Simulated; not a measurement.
Computed results, one entry a study.

```xyz
2
Lattice="0.000 2.903 2.903 2.903 0.000 2.903 2.903 2.903 0.000" Properties=species:S:1:pos:R:3 pbc="T T T" subject="Which settings matter for the resistivity of YbAs (Fm-3m)" method="DFT PBE, scalar-relativistic, plane waves, PAW" program="unnamed code" settings_of_one_run="cutoff 420 eV, 10×10×10 k-mesh, Methfessel-Paxton occupations, smearing width 0.2 eV, 12×12×12 scattering mesh, 2×2×2 q-mesh" cost="16 runs, 18 min in all on 4 threads of Arm Neoverse V2, shared host (the runs of this entry)" notes="The resistivity is not converged: the component that moves most changes by 22 % between the two finest meshes at 300 K. The Sommerfeld coefficient follows from γ = (π²/3) k_B² N(E_F)(1 + λ) with both spins counted, 9.63 with the factor and 8.26 without (mJ/(mol K²), run with k mesh 10×10×10). In the run quoted no mode is imaginary at the wavevectors of the 2×2×2 mesh; another run of the session found or stopped at an imaginary mode. Only scattering by harmonic phonons counts; impurities, grain boundaries and thermal expansion are left out. The 4f states of Yb are treated as bands, without U; where they hold local moments or sit near the Fermi level, these numbers describe another metal than the real one." run="PBE, q 2×2×2, k 10×10×10, scattering 12×12×12 (k mesh 10×10×10)" coupling_constant_lambda="0.166" log_mean_phonon_energy_omega_log="12.6 meV" states_at_the_fermi_level="1.75 states/eV/spin/cell" resistivity_at_300_k="12.8 μΩ cm" drude_plasma_energy="4.02 eV" resistivity_times_mean_free_path="9.36 × 10⁻¹⁶ Ω m²" hall_coefficient_at_300_k="26 × 10⁻¹¹ m³/C" change_between_its_two_finest_scattering_meshes="λ 28 %, resistivity at 300 K 22 %" time_of_that_run="2.4 min"
Yb    0.000    0.000    0.000
As    2.903    2.903    2.903
```

[Logs are printed without paths, hosts, clocks, repeated set-up lines and the standing remarks that a program may print on its own settings, such as how far it seeks lower states.]

[Hosts, paths, dates, database ids (printed as entryN), source tags and the programs' standing remarks are cut or masked in the printed files.]
